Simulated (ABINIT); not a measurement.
# SnS (Pnma): Bethe-Salpeter spectra with ABINIT, part 2 of 2

Aim: the absorption spectrum of SnS (Pnma) with electron-hole interaction, and what each part of the kernel does.

ABINIT 10.8.3; PBE and many-body steps on it, plane waves. Known limits of the many-body steps: not at the basis limit; no spin-orbit coupling; coarse k mesh; bindings not settled in the k mesh.

So far. Step 11 (Empty states on the mesh, 2×6×6 mesh, 78 bands): On this mesh the gap is 0.976 eV.

## (12) Denser, shifted k mesh (2×6×6)

This step: Bethe-Salpeter equation on PBE with a scissors shift, plane waves, norm-conserving pseudopotentials.

Contents of run.abi:

```
acell 3*1.0 Angstrom
rprim 
  11.200000000000 0.000000000000 0.000000000000
  0.000000000000 3.987000000000 0.000000000000
  0.000000000000 0.000000000000 4.334000000000
ntypat 2
znucl 50 16
natom 8
typat 1 1 1 1 2 2 2 2
xred 
  0.119400000000 0.250000000000 0.119800000000
  0.380600000000 0.750000000000 0.619800000000
  0.619400000000 0.250000000000 0.380200000000
  0.880600000000 0.750000000000 0.880200000000
  0.850800000000 0.250000000000 0.479300000000
  0.649200000000 0.750000000000 0.979300000000
  0.350800000000 0.250000000000 0.020700000000
  0.149200000000 0.750000000000 0.520700000000
pp_dirpath "pseudos"
pseudos "Sn.upf, S.upf"
ecut 38
ngkpt 2 6 6
nshiftk 1
shiftk 0.11 0.21 0.31
kptopt 3
chksymbreak 0
istwfk *1
occopt 1
irdwfk 1
optdriver 99
bs_calctype 1
mbpt_sciss 0.270 eV
bs_loband 48
nband 66
bs_exchange_term 1
bs_coulomb_term 21
bs_coupling 0
bs_algorithm 2
bs_freq_mesh 0 7 0.05 eV
zcut 0.15 eV
ecuteps 3
ecutwfn 19
inclvkb 2
mdf_epsinf 13.11
irdden 1
bs_haydock_niter 300
bs_haydock_tol -0.02 0
indata_prefix "in"
outdata_prefix "out"
tmpdata_prefix "tmp"
```

The run is started by

```
> OMP_NUM_THREADS=1 mpirun -n 4 abinit run.abi > log
```

Run time: 21 min. Hardware: 4 MPI ranks of AMD EPYC 9R45, shared host; peak memory 7.7 GiB; 83 min of CPU time.

Numbers from this step:

* direct gap of the transition levels: 1.416 eV
* transitions in the window: 6480
* Coulomb term of one mesh cell: 0.1296 eV

Mean over the three Cartesian directions of q; broadening 0.15 eV; transition window only. Limits: finite bands, cutoff and mesh; no spin-orbit coupling; exciton not shown settled in the k mesh. ε₂ against photon energy; read off at these points:

| photon energy (eV) | BSE | no electron-hole interaction | Kohn-Sham, no shift |
| --- | --- | --- | --- |
| 0.000 | 0 | 0 | 0 |
| 0.250 | 0.173 | 0.131 | 0.192 |
| 0.500 | 0.379 | 0.283 | 0.430 |
| 0.750 | 0.678 | 0.490 | 0.815 |
| 1.000 | 1.26 | 0.838 | 1.80 |
| 1.250 | 3.02 | 1.72 | 3.67 |
| 1.500 | 5.43 | 3.57 | 6.32 |
| 1.750 | 10.2 | 6.10 | 13.4 |
| 2.000 | 20.1 | 12.7 | 18.5 |
| 2.150 | 21.5 | 17.5 | 18.4 |
| 2.250 | 21.2 | 18.5 | 18.0 |
| 2.300 | 21.0 | 18.6 | 17.9 |
| 2.500 | 20.7 | 18.1 | 18.5 |
| 2.750 | 19.6 | 18.5 | 16.6 |
| 3.000 | 18.0 | 16.8 | 16.0 |
| 3.250 | 17.3 | 16.1 | 15.6 |
| 3.500 | 15.6 | 15.7 | 15.9 |
| 3.750 | 15.9 | 15.8 | 17.5 |
| 4.000 | 14.6 | 17.5 | 15.7 |
| 4.250 | 12.9 | 15.8 | 14.8 |
| 4.500 | 10.8 | 15.0 | 12.3 |
| 4.750 | 8.80 | 12.5 | 9.80 |
| 5.000 | 7.24 | 10.0 | 8.79 |
| 5.250 | 6.81 | 8.83 | 7.81 |
| 5.500 | 6.03 | 7.91 | 6.82 |
| 5.750 | 5.40 | 6.90 | 6.10 |
| 6.000 | 4.81 | 6.16 | 5.10 |
| 6.250 | 4.07 | 5.19 | 4.16 |
| 6.500 | 3.34 | 4.24 | 3.25 |
| 6.750 | 2.88 | 3.32 | 2.57 |

## (13) Two recursion steps

run.abi: that of step 12 with these lines changed.

```diff
@@ -21,6 +21,6 @@
 ecut 38
-ngkpt 2 6 6
+ngkpt 1 4 4
 nshiftk 1
-shiftk 0.11 0.21 0.31
-kptopt 3
+shiftk 0 0 0
+kptopt 1
 chksymbreak 0
@@ -32,9 +32,9 @@
 mbpt_sciss 0.270 eV
-bs_loband 48
-nband 66
+bs_loband 51
+nband 62
 bs_exchange_term 1
-bs_coulomb_term 21
+bs_coulomb_term 11
 bs_coupling 0
 bs_algorithm 2
-bs_freq_mesh 0 7 0.05 eV
+bs_freq_mesh 0 5 0.05 eV
 zcut 0.15 eV
@@ -43,6 +43,4 @@
 inclvkb 2
-mdf_epsinf 13.11
-irdden 1
-bs_haydock_niter 300
-bs_haydock_tol -0.02 0
+irdscr 1
+bs_haydock_niter 2
 indata_prefix "in"
```

It took 18 s on 4 MPI ranks; peak memory 1.3 GiB; 72 s of CPU time.

The run ended normally, though the input holds a fault or crude settings.

The fault put into this input: two recursion steps.

## (14) The runs together

Times are wall times on 4 MPI ranks of AMD EPYC 9R45, shared host, good to a factor of about two.

| run | mesh | transitions | broadening (eV) | direct gap (eV) | lowest state (eV) | binding (eV) | mesh cell's term (eV) | tallest peak (eV) | height | time |
| --- | --- | --- | --- | --- | --- | --- | --- | --- | --- | --- |
| excitons | 1×4×4 | 2496 | 0.15 | 1.687 | 1.508 | 0.179 | 0.214 | 2.20 | 32.6 | 4.4 min |
| triplet (no exchange term) | 1×4×4 | 1600 | 0.15 | 1.687 | 1.478 | 0.209 | 0.214 | - | - | 1.8 min |
| beyond Tamm-Dancoff | 1×4×4 | 1152 | 0.15 | 1.687 | 1.510 | 0.177 | 0.214 | 2.20 | 30.8 | 2.4 min |
| model screening | 1×4×4 | 2496 | 0.15 | 1.687 | - | - | 0.214 | 2.25 | 32.1 | 4 min |
| denser, shifted k mesh (2×4×4) | 2×4×4 | 6272 | 0.15 | 1.622 | - | - | 0.170 | 2.10 | 23.4 | 21 min |
| denser, shifted k mesh (2×6×6) | 2×6×6 | 6480 | 0.15 | 1.416 | - | - | 0.130 | 2.15 | 21.5 | 21 min |

## (15) Summary of results

```yaml
excitons: lowest state 1.508 eV (not settled in the k mesh)
triplet_no_exchange_term: lowest state 1.478 eV (not settled in the k mesh)
beyond_tamm_dancoff: lowest state 1.510 eV (not settled in the k mesh)
model_screening: tallest peak 2.2 eV
denser_shifted_k_mesh_2x4x4: tallest peak 2.1 eV
denser_shifted_k_mesh_2x6x6: tallest peak 2.1 eV
```

On the 1×4×4 mesh the lowest exciton lies at 1.508 eV, 0.179 eV below the direct gap; one cell of the mesh carries a screened Coulomb term of 0.21 eV by a cubic estimate, rough for this lattice, so this binding is not shown settled. That state is dark or weak; the first strong one lies at 1.521 eV. Bindings below are those of the lowest state. Triplet (no exchange term), against «excitons (1×4×4)»: the lowest state moves by −0.030 eV (keys changed: bs_loband, nband, bs_exchange_term and bs_freq_mesh). Triplets are dark. Beyond Tamm-Dancoff, against «excitons (1×4×4)»: the lowest state stays within 0.01 eV (keys changed: bs_loband, nband, bs_coupling and bs_freq_mesh). Model screening, against «excitons (1×4×4)»: the tallest peak goes from 2.20 eV to 2.25 eV (keys changed: bs_coulomb_term, bs_algorithm, irdscr, mdf_epsinf, irdden, bs_haydock_niter and bs_haydock_tol). Denser, shifted k mesh (2×4×4), against «model screening (1×4×4)»: the tallest peak goes from 2.25 eV to 2.10 eV (keys changed: ngkpt, shiftk, kptopt, bs_loband, nband and the band window). Denser, shifted k mesh (2×6×6), against «denser, shifted k mesh (2×4×4)»: the tallest peak goes from 2.10 eV to 2.15 eV (keys changed: ngkpt, bs_loband, nband, bs_freq_mesh and the band window). For «beyond Tamm-Dancoff» the program prints the energy to 0.01 eV alone, so further digits and smaller shifts mean nothing. A rigid shift treats all transitions alike. In the G0W0 table the openings from the upper filled bands to the empty bands at the same k run from +0.23 to +0.56 eV (median +0.39), where the shift is +0.27 eV, so peaks stand off by such differences. Lines within a few meV of each other can be one level split by numerical noise, or distinct levels. Screening is static and electronic alone, and only transitions inside the band window count. The 1×4×4 mesh is coarse for this cell, which bears on the long-range parts of exchange and screening. The many-body steps are scalar-relativistic: spin-orbit coupling is not in them.

[Paths, hosts, dates, memory and timing lines, banners, echoed tables and standing remarks are left out of the program output.]

[Logs are printed without paths, hosts, clocks, repeated set-up lines and the standing remarks that a program may print on its own settings, such as how far it seeks lower states.]

[Runs of the session that timed out or met a known fault of the program may be left out.]

[Hosts, paths, dates, database ids (printed as entryN), source tags and the programs' standing remarks are cut or masked in the printed files.]

[G0W0 gaps are taken among the corrected bands and points alone; a level outside them can change the order at an edge.]

[Where the unnamed code stands beside ABINIT at settings called matched, ABINIT's density can come from a denser mesh and the files from another edition; pairs whose starting gaps differed by over 0.03 eV were left out, so agreement reads better than it is.]
